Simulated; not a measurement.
```json
{"subject": "λ, α²F and ρ(T) of ZrAu2 (I4/mmm)", "lattice_ang": [[-1.7715, 1.7715, 4.3635], [1.7715, -1.7715, 4.3635], [1.7715, 1.7715, -4.3635]], "atoms": [["Zr", 0.0, 1.0, 1.0], ["Au", 0.6686, 0.6686, 1.0], ["Au", 0.3314, 0.3314, 1.0]], "method": "DFT PBEsol, scalar-relativistic, plane waves, PAW; PAW set soft_1", "program": "unnamed code", "settings_of_one_run": "cutoff 420 eV, 9×9×9 k-mesh, Methfessel-Paxton occupations, smearing width 0.2 eV, 12×12×12 scattering mesh, 3×3×3 q-mesh, PAW set soft 1", "cost": "5 runs, 44 min in all on 4 threads of Arm Neoverse V1, shared host (the runs of this entry)", "notes": "In doubt: the program doubts the meshes or the phonons of the coupling sums (in some of the runs), which bears on λ, Tc and transport values. The program’s warnings: eigensolver not converged, phonon interpolation lacks quadrupole term and vibrations at or below zero. The resistivity is not converged: the component that moves most changes by 91 % between the two finest meshes at 300 K. No spin–orbit coupling, which matters for Au. In the run quoted no mode is imaginary at the wavevectors of the 3×3×3 mesh; wavevectors off that mesh are interpolated. In the plain interpolation 0.1 % of the modes are imaginary. Only scattering by harmonic phonons counts; impurities, grain boundaries and thermal expansion are left out.", "results": {"run": "PBEsol, q 3×3×3, k 9×9×9, scattering 12×12×12", "coupling_constant_lambda": "0.270", "log_mean_phonon_energy_omega_log": "8.94 meV", "states_at_the_fermi_level": "0.717 states/eV/spin/cell", "drude_plasma_energy": "2.42, 2.42, 2.37 eV (xx, yy, zz)", "hall_coefficient_at_300_k": "-197, -197, -99 (field along x, y, z) × 10⁻¹¹ m³/C", "change_between_its_two_finest_scattering_meshes": "λ 27 %, resistivity at 300 K 91 %", "time_of_that_run": "22 min"}}
```

[Logs are printed without paths, hosts, clocks, repeated set-up lines and the standing remarks that a program may print on its own settings, such as how far it seeks lower states.]

[Hosts, paths, dates, database ids (printed as entryN), source tags and the programs' standing remarks are cut or masked in the printed files.]
